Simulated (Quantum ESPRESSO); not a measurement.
# Angle-resolved view of the (111) face of fcc Al (6-atom slab)

Wanted: the bands by layer, the work function or ionisation potential, and valence spectra of the (111) face of fcc Al (6-atom slab).

Measurements to set the runs against:
- Work function, clean Al(111): 4.24 eV (quoted literature experimental value). Quoted in “Microstructure, Corrosion and Mechanical Properties of TiC Particles/Al-5Mg Composite Fillers for Tungsten Arc Welding of 5083 Aluminum Alloy”, 2019, pmc:6766326.

Program: Quantum ESPRESSO 7.5. Level of theory: DFT, PBEsol, plane waves, ultrasoft GBRV pseudopotentials, scalar-relativistic. Results are calculated unless marked as measured.

Report form: the programs' logs are mostly left out.

## 1. The starting structure

Symmetry: Fm-3m, No. 225, cubic system. Conventional cell: a = 4.050 Å, b = 4.050 Å, c = 4.050 Å, α = 90.00°, β = 90.00°, γ = 90.00°. Al has 12 Al at 2.86 Å nearest.

## 2. The crystal that the slab is cut from

The crystal itself, as given and without relaxation, is the reference for what the surface changes.

scf.in reads:

```
&control
  calculation = 'scf'
  prefix = 'pes'
  outdir = './tmp'
  pseudo_dir = './pp'
  tprnfor = .true.
  tstress = .true.
/
&system
  ibrav = 0
  nat = 1
  ntyp = 1
  ecutwfc = 40.0
  ecutrho = 200.0
  occupations = 'smearing'
  nbnd = 6
  smearing = 'fd'
  degauss = 0.00367
/
&electrons
  conv_thr = 6e-09
  mixing_beta = 0.5
  electron_maxstep = 120
/
ATOMIC_SPECIES
Al 26.9815 al_pbesol_v1.uspp.F.UPF
CELL_PARAMETERS angstrom
 0.000000000 2.024805000 2.024805000
 2.024805000 0.000000000 2.024805000
 2.024805000 2.024805000 0.000000000
ATOMIC_POSITIONS crystal
Al 0.000000000 0.000000000 0.000000000
K_POINTS automatic
10 10 10 0 0 0
```

On the command line:

```sh
$ OMP_NUM_THREADS=1 mpirun -n 4 pw.x -nk 4 -in scf.in > scf.out
```

Run time: 1.4 s. Hardware: 4 MPI ranks of Intel Xeon 6975P-C (Granite Rapids), shared host.

This step gave:

```
free energy  : -90.6530 eV
Fermi energy : 7.915 eV
pressure     : -2.053 GPa
```

The run ends at a pressure of -2.05 GPa.

## 3. Relaxing the atoms

System of this step: Al. The cell holds 6 atoms: 6 Al. Cell: a = 2.864 Å, b = 2.864 Å, c = 27.690 Å, α = 90.0°, β = 90.0°, γ = 60.0°. It derives from Al. How the cell was made: stoichiometric; both faces alike. Regions: L1, 1 atom (1 Al); L2, 1 atom (1 Al); L3, 1 atom (1 Al); mid, 1 atom (1 Al); rest, 2 atoms (2 Al). Vacuum lies along c.

The cut or typed positions aren't at rest, and spectra shift with geometry, so the relaxation comes first. 2 atoms are held to stand for the bulk.

relax.in reads:

```
&control
  calculation = 'relax'
  prefix = 'pes'
  outdir = './tmp'
  pseudo_dir = './pp'
  tprnfor = .true.
  nstep = 45
  forc_conv_thr = 0.00117
/
&system
  ibrav = 0
  nat = 6
  ntyp = 1
  ecutwfc = 40.0
  ecutrho = 200.0
  occupations = 'smearing'
  nbnd = 17
  smearing = 'fd'
  degauss = 0.00367
/
&electrons
  conv_thr = 3.6e-08
  mixing_beta = 0.3
  electron_maxstep = 120
  mixing_mode = 'local-TF'
/
&ions
/
ATOMIC_SPECIES
Al 26.9815 al_pbesol_v1.uspp.F.UPF
CELL_PARAMETERS angstrom
 2.863506692 0.000000000 0.000000000
 1.431753346 2.479869539 0.000000000
 0.000000000 0.000000000 27.690217118
ATOMIC_POSITIONS crystal
Al 0.000000000 0.000000000 0.711089300
Al 0.333333333 0.333333333 0.626653580
Al 0.666666667 0.666666667 0.542217860 0 0 0
Al 0.000000000 0.000000000 0.457782140 0 0 0
Al 0.333333333 0.333333333 0.373346420
Al 0.666666667 0.666666667 0.288910700
K_POINTS automatic
12 12 1 0 0 0
```

On the command line:

```sh
$ OMP_NUM_THREADS=1 mpirun -n 4 pw.x -nk 4 -in relax.in > relax.out
```

Run time: 74 s. Hardware: 4 MPI ranks.

Relaxation path:

| step | energy less that of the first step (eV) | largest force (eV/Å) |
| --- | --- | --- |
| 1 | 0.0000 | 0.1186 |
| 2 | -0.0006 | 0.1091 |
| 3 | -0.0013 | 0.0983 |
| 4 | -0.0021 | 0.0830 |
| 5 | -0.0033 | 0.0606 |
| 6 | -0.0047 | 0.0631 |
| 7 | -0.0060 | 0.0709 |
| 8 | -0.0065 | 0.0711 |
| 9 | -0.0069 | 0.0673 |
| 10 | -0.0075 | 0.0738 |
| 11 | -0.0082 | 0.0756 |
| 12 | -0.0085 | 0.0690 |

The atoms that moved most (Å):

| atom | dx | dy | dz | length |
| --- | --- | --- | --- | --- |
| Al6 | 0.000 | 0.000 | 0.062 | 0.062 |
| Al1 | 0.000 | 0.000 | -0.062 | 0.062 |
| Al2 | 0.000 | 0.000 | -0.054 | 0.054 |
| Al5 | 0.000 | 0.000 | 0.054 | 0.054 |

Final coordinates:

```cif
data_structure
_symmetry_space_group_name_H-M 'P 1'
_symmetry_Int_Tables_number 1
_cell_length_a 2.8635
_cell_length_b 2.8635
_cell_length_c 27.6902
_cell_angle_alpha 90.000
_cell_angle_beta 90.000
_cell_angle_gamma 60.000
_cell_volume 196.63
loop_
_atom_site_label
_atom_site_type_symbol
_atom_site_fract_x
_atom_site_fract_y
_atom_site_fract_z
_atom_site_occupancy
Al1 Al 0.00000 0.00000 0.70885 1
Al2 Al 0.33333 0.33333 0.62469 1
Al3 Al 0.66667 0.66667 0.54222 1
Al4 Al 0.00000 0.00000 0.45778 1
Al5 Al 0.33333 0.33333 0.37531 1
Al6 Al 0.66667 0.66667 0.29115 1
```

Numbers from this step:

```
free energy  : -543.2029 eV
Fermi energy : 1.847 eV
```

The relaxation ends 1.4 meV an atom lower, with a reported largest force of 0.069 eV/Å.

## 4. Self-consistent run

The self-consistent run comes first.

scf.in reads:

```
&control
  calculation = 'scf'
  prefix = 'pes'
  outdir = './tmp'
  pseudo_dir = './pp'
  tprnfor = .true.
/
&system
  ibrav = 0
  nat = 6
  ntyp = 1
  ecutwfc = 40.0
  ecutrho = 200.0
  occupations = 'smearing'
  nbnd = 17
  smearing = 'fd'
  degauss = 0.00367
/
&electrons
  conv_thr = 3.6e-08
  mixing_beta = 0.3
  electron_maxstep = 120
  mixing_mode = 'local-TF'
/
ATOMIC_SPECIES
Al 26.9815 al_pbesol_v1.uspp.F.UPF
CELL_PARAMETERS angstrom
 2.863506460 0.000000000 0.000000000
 1.431753230 2.479868190 0.000000000
 0.000000000 0.000000000 27.690216320
ATOMIC_POSITIONS crystal
Al 0.000000000 0.000000000 0.708847340
Al 0.333333330 0.333333330 0.624686290
Al 0.666666670 0.666666670 0.542217860
Al 0.000000000 0.000000000 0.457782140
Al 0.333333330 0.333333330 0.375313710
Al 0.666666670 0.666666670 0.291152660
K_POINTS automatic
18 18 1 0 0 0
```

On the command line:

```sh
$ OMP_NUM_THREADS=1 mpirun -n 4 pw.x -nk 4 -in scf.in > scf.out
```

Elapsed: 20 s, on 4 MPI ranks.

This step gave:

* free energy: -543.1760 eV
* Fermi energy: 1.927 eV

## 5. Planar potential and vacuum level

pp.x writes the bare plus Hartree potential and average.x takes its planar mean, whose flat part in the vacuum is the vacuum level.

pp.in reads:

```
&inputpp
  prefix = 'pes'
  outdir = './tmp'
  filplot = 'v.dat'
  plot_num = 11
/
```

average.in reads:

```
1
v.dat
1.0
400
3
3.779
```

On the command line:

```sh
$ OMP_NUM_THREADS=1 pp.x -in pp.in > pp.out
$ OMP_NUM_THREADS=1 average.x < average.in > average.out
```

Elapsed: 2.7 s, on 1 MPI rank.

Numbers from this step:

* work function, upper face: 4.139 eV
* work function, lower face: 4.139 eV

The planar mean, electrostatic potential oscillates, so the rows of the table below give means over windows of 2.32 Å about each position, cut where the curve ends. Its maxima inside the range that stand out by 2 % of the span (Å: eV): 9.2: -0.436, 11.6: -0.699, 13.8: -0.401, 16.1: -0.699, 18.5: -0.436. Its minima: 8.0: -13.7, 10.4: -13.8, 12.7: -13.8, 15.0: -13.8, 17.3: -13.8, 19.7: -13.7.

From the Fermi level. Planar mean, electrostatic potential against z; means over each step:

| z (Å) | planar mean, electrostatic potential (eV) |
| --- | --- |
| 1.16 | 4.14 |
| 3.48 | 4.14 |
| 5.80 | 3.57 |
| 8.12 | -6.47 |
| 10.44 | -6.65 |
| 12.76 | -6.64 |
| 15.08 | -6.66 |
| 17.40 | -6.64 |
| 19.72 | -6.35 |
| 22.04 | 3.75 |
| 24.36 | 4.14 |
| 26.68 | 4.14 |

## 6. Bands by layer

The bands are solved at chosen points on the fixed potential, and their plane-wave coefficients give each state's share by layer.

bands.in, as its differences from scf.in of step 4:

```diff
@@ -1,3 +1,3 @@
 &control
-  calculation = 'scf'
+  calculation = 'bands'
   prefix = 'pes'
@@ -5,3 +5,3 @@
   pseudo_dir = './pp'
-  tprnfor = .true.
+  verbosity = 'high'
 /
@@ -23,2 +23,3 @@
   mixing_mode = 'local-TF'
+  diago_full_acc = .true.
 /
@@ -37,3 +38,12 @@
 Al 0.666666670 0.666666670 0.291152660
-K_POINTS automatic
-18 18 1 0 0 0
+K_POINTS crystal
+48
+ -0.33333333 0.33333333 0.00000000 1
+ -0.36666667 0.31666667 0.00000000 1
+ -0.40000000 0.30000000 0.00000000 1
+ -0.43333333 0.28333333 0.00000000 1
+ -0.46666667 0.26666667 0.00000000 1
+ 0.50000000 0.25000000 0.00000000 1
+ ! [... 40 more points ...]
+ -0.36666667 0.26666667 0.00000000 1
+ -0.35000000 0.30000000 0.00000000 1
```

On the command line:

```sh
$ OMP_NUM_THREADS=1 mpirun -n 4 pw.x -nk 4 -in bands.in > bands.out
```

It took 12 s on 4 MPI ranks.

A(k,E), total over k along the path and E. Zero: Fermi level.

Ten even steps from '_' (0.03 eV⁻¹) to '@' (4.57 eV⁻¹), each cell a mean:
```
::====--++++--::__________________..::..::::..==**++====**::
::++----++++....::______________..::------..::......::++--::
++==++++**--____..::..______..::..__::----..::......==::--==
==--==##**--..______::------::________--..::::==++****--==++
..::==++++__::..____________________::------::::::....==::..
::====**--____::__________________::..::----::..____..**++::
**++++++::..____::..____________::..__..------::::--++++==++
--++##==__::______::::......::::______..--::::==++==::..**==
%%####::......______..::::::..______..::::--::::......--****
##%%==__::__....__________________..::__::----::..::----++%%
@@##....__..__::..______________..::____::--------------**%%
@@--....__..____::::__________..::____::__------------**==@@
++--::....__::____..::::::::::::____::..__::==----++++==##**
::::::..::__..::______......______....__....++++++--==##**..
__::..::__..__..::______________..::__......--++++**##**..__
__::--........__..::..______..::::____::....::**####++..____
____--::::__::______::--::::::..____::__....::++==::________
____::::....__::__________________::....::::--..____________
____..::::::__..::______________::..__::..::::______________
______--::..::__..::..______..::..__::..::::..______________
______..--::..::____::::--::::____....::::--________________
________::::::..::______________..::..::--..________________
```
Columns: k along the path (Å⁻¹) from 0 to 3.46; rows upwards: E (eV) from -7.7 to 2.13.

A(k,E), top over k along the path and E. Zero: Fermi level.

Values in eV⁻¹, 12 rows by 16 columns, each cell a mean:
```
0.55 0.63 0.88 0.49 0.23 0.06 0.07 0.06 0.10 0.39 0.44 0.41 0.54 0.59 0.78 0.61
0.79 0.87 0.88 0.14 0.19 0.35 0.28 0.32 0.31 0.15 0.57 0.35 0.41 0.53 0.64 0.75
0.41 0.81 0.59 0.30 0.08 0.07 0.15 0.10 0.05 0.22 0.48 0.52 0.46 0.33 0.50 0.43
0.85 0.92 0.37 0.08 0.32 0.13 0.05 0.07 0.27 0.21 0.35 0.55 0.41 0.52 0.83 0.81
1.03 0.83 0.21 0.23 0.06 0.29 0.36 0.35 0.15 0.09 0.35 0.50 0.49 0.38 0.40 1.00
1.30 0.36 0.25 0.20 0.19 0.04 0.05 0.04 0.08 0.29 0.20 0.55 0.46 0.53 0.58 1.13
0.81 0.30 0.20 0.23 0.23 0.31 0.17 0.24 0.33 0.14 0.24 0.47 0.60 0.63 0.78 1.09
0.33 0.33 0.26 0.19 0.20 0.11 0.25 0.18 0.10 0.28 0.18 0.33 0.79 0.84 1.01 0.34
0.13 0.40 0.25 0.23 0.22 0.30 0.15 0.23 0.32 0.12 0.26 0.32 0.88 0.91 0.33 0.05
0.03 0.39 0.31 0.23 0.17 0.12 0.26 0.19 0.08 0.30 0.24 0.38 0.28 0.10 0.04 0.02
0.01 0.19 0.39 0.25 0.26 0.27 0.11 0.18 0.34 0.19 0.31 0.42 0.06 0.03 0.02 0.01
0.01 0.04 0.41 0.29 0.23 0.15 0.31 0.24 0.12 0.29 0.37 0.24 0.02 0.01 0.01 0.01
```
Columns: k along the path (Å⁻¹) from 0 to 3.46; rows upwards: E (eV) from -7.7 to 2.13.

A(k,E), middle over k along the path and E. Zero: Fermi level.

Ten even steps from '_' (0.01 eV⁻¹) to '@' (1.83 eV⁻¹), each cell a mean:
```
..::::::--==--..____________________..........--====::--==::
::--::::--==......______________..::::--::......__....::::..
==--======--______....________....__::::::......__..--..::--
--::--++==--________..........________::......--====++::::--
....----++__..______________________..::::::::........==..__
..::--++--____..__________________....::::::::..____..==--..
------**::______..______________..____..::::::....::--==----
--==**==__..______....______....______..::....::--::....====
##**##::..__..________......__________..--::....____..::****
++**==__..__....____________________..__..::::....::::--==**
**##....__..__....________________..____::--::::::::----++++
@@--....__..____....__________....____..__--::----::--==--%%
++::....____..____..::......::..____..____..------====::++%%
::::......____..________....______....__..__======::::++##..
__::....__..__....______________....____....----::--++##::__
__::::......____....__________....____..__..::==**%%##..____
__..::....__..______..::::::::______..__......****--..______
____::......__..__________________....__....::..____________
____........____..______________....__......::______________
______--......____....________....__......::..______________
______..::......____..........____........--________________
________--........______________........::..________________
```
Columns: k along the path (Å⁻¹) from 0 to 3.46; rows upwards: E (eV) from -7.7 to 2.13.

Peaks of A(k,E) at the labelled points: for each region the eleven nearest the zero at most, each over 6 % of that point's highest, and the highest may be left out; weight and spread sum the levels within three half widths or 0.3 eV, so near peaks share levels. Peaks of the spectral function, the first 40 of 61 rows:

| point | weight on | E (eV) | A (1/eV) | weight near the peak | rms spread of levels (eV) |
| --- | --- | --- | --- | --- | --- |
| K | total | -3.2 | 7.088 | 5 | 0.211 |
| K | total | -2.76 | 6.469 | 5 | 0.234 |
| K | total | -1.86 | 5.535 | 3 | 0.1 |
| K | total | -1.4 | 2.984 | 3 | 0.215 |
| K | total | -0.68 | 4.554 | 2 | 0 |
| K | total | 0.8 | 4.811 | 3 | 0.138 |
| K | top | -3.2 | 1.674 | 1.495 | 0.213 |
| K | top | -2.76 | 2.546 | 1.722 | 0.215 |
| K | top | -1.86 | 1.735 | 0.994 | 0.104 |
| K | top | -1.4 | 0.919 | 0.883 | 0.215 |
| K | top | -0.68 | 1.731 | 0.768 | 0 |
| K | top | 0.8 | 1.782 | 1.08 | 0.135 |
| K | middle | -3.2 | 3.739 | 2.01 | 0.156 |
| K | middle | -2.76 | 1.377 | 1.556 | 0.227 |
| K | middle | -1.86 | 2.064 | 1.013 | 0.082 |
| K | middle | -1.4 | 1.147 | 1.233 | 0.214 |
| K | middle | -0.68 | 1.092 | 0.464 | 0 |
| K | middle | 0.8 | 1.247 | 0.84 | 0.144 |
| K | middle | 1.06 | 0.998 | 0.84 | 0.144 |
| Γ | total | -7.1 | 2.144 | 1 | 0 |
| Γ | total | -5.36 | 2.159 | 1 | 0 |
| Γ | total | -3.68 | 2.158 | 1 | 0 |
| Γ | total | -1.54 | 2.148 | 1 | 0 |
| Γ | total | 0.58 | 2.153 | 1 | 0 |
| Γ | top | -7.1 | 0.799 | 0.373 | 0 |
| Γ | top | -5.36 | 0.762 | 0.353 | 0 |
| Γ | top | -3.68 | 0.784 | 0.364 | 0 |
| Γ | top | -1.54 | 0.802 | 0.374 | 0 |
| Γ | top | 0.58 | 0.796 | 0.37 | 0 |
| Γ | middle | -7.1 | 0.546 | 0.254 | 0 |
| Γ | middle | -5.36 | 0.635 | 0.295 | 0 |
| Γ | middle | -3.68 | 0.588 | 0.273 | 0 |
| Γ | middle | -1.54 | 0.541 | 0.252 | 0 |
| Γ | middle | 0.58 | 0.55 | 0.257 | 0 |
| M | total | -5.1 | 4.693 | 3 | 0.21 |
| M | total | -4.64 | 4.539 | 2 | 0.037 |
| M | total | -3.78 | 3.956 | 2 | 0.061 |
| M | total | -3.02 | 2.533 | 1 | 0 |
| M | total | -2.48 | 2.439 | 1 | 0 |
| M | total | -1.32 | 2.712 | 2 | 0.144 |

States with weight above 0.08 nearest the zero at K of the zone, within the window kept, -7.9 to 2.1 eV (levels that the program groups as degenerate share a row):

| E (eV) | weight, total | weight, top | weight, middle |
| --- | --- | --- | --- |
| -3.21 | 1.00 | 0.17 | 0.66 |
| -3.20 | 2.00 | 0.48 | 1.04 |
| -2.77 | 2.00 | 0.85 | 0.31 |
| -2.65 | 1.00 | 0.40 | 0.21 |
| -2.06 | 1.00 | 0.41 | 0.19 |
| -1.85 | 2.00 | 0.59 | 0.83 |
| -1.39 | 1.00 | 0.30 | 0.41 |
| -0.68 | 2.00 | 0.77 | 0.46 |
| 0.79 | 2.00 | 0.75 | 0.50 |
| 1.08 | 1.00 | 0.33 | 0.34 |

States with weight above 0.08 nearest the zero at Γ of the zone, within the window kept, -7.9 to 2.1 eV (levels that the program groups as degenerate share a row):

| E (eV) | weight, total | weight, top | weight, middle |
| --- | --- | --- | --- |
| -7.10 | 1.00 | 0.37 | 0.25 |
| -5.36 | 1.00 | 0.35 | 0.29 |
| -3.68 | 1.00 | 0.36 | 0.27 |
| -1.53 | 1.00 | 0.37 | 0.25 |
| 0.58 | 1.00 | 0.37 | 0.26 |

States with weight above 0.08 nearest the zero at M of the zone, within the window kept, -7.9 to 2.1 eV (levels that the program groups as degenerate share a row):

| E (eV) | weight, total | weight, top | weight, middle |
| --- | --- | --- | --- |
| -3.85 | 1.00 | 0.37 | 0.26 |
| -3.73 | 1.00 | 0.30 | 0.41 |
| -3.02 | 1.00 | 0.33 | 0.35 |
| -2.48 | 1.00 | 0.36 | 0.29 |
| -1.34 | 1.00 | 0.39 | 0.23 |
| -1.05 | 1.00 | 0.35 | 0.30 |
| 0.44 | 1.00 | 0.33 | 0.34 |
| 0.50 | 1.00 | 0.38 | 0.24 |
| 1.99 | 1.00 | 0.37 | 0.26 |
| 1.99 | 1.00 | 0.36 | 0.28 |

## 7. Outcome

```
work function : 4.14 eV
```

**Reading.** The Fermi level of the (111) face of fcc Al (6-atom slab) lies 4.14 eV below the vacuum. No level with weight over 0.3 between −3.0 and 2.1 eV at the labelled points has over 36 % of its weight in the top region and under 6 % in the middle, the test used here for a surface state; levels near these limits can still be surface states of a thicker slab. Against experiment, the work function is 4.14 eV here and 4.24 eV measured (quoted in “Microstructure, Corrosion and Mechanical Properties of TiC Particles/Al-5Mg Composite Fillers for Tungsten Arc Welding of 5083 Aluminum Alloy”, 2019, pmc:6766326), 0.10 eV lower in the calculation. Small or evenly spaced maxima in the DOS and spectra can be ripples of the k-mesh or the slab's few quantum-well levels. The slab's own atoms span 11.6 Å, so bulk bands appear as a few quantum-well levels, and states of the two faces can mix.

[Logs are printed without paths, hosts, clocks, repeated set-up lines and the standing remarks that a program may print on its own settings, such as how far it seeks lower states.]

[Hosts, paths, dates, database ids (printed as entryN), source tags and the programs' standing remarks are cut or masked in the printed files.]

[Maps of the electrostatic potential energy from the unnamed code leave out the sawtooth potential of an applied field or a dipole correction, so their vacuum need not be flat; work functions include it.]
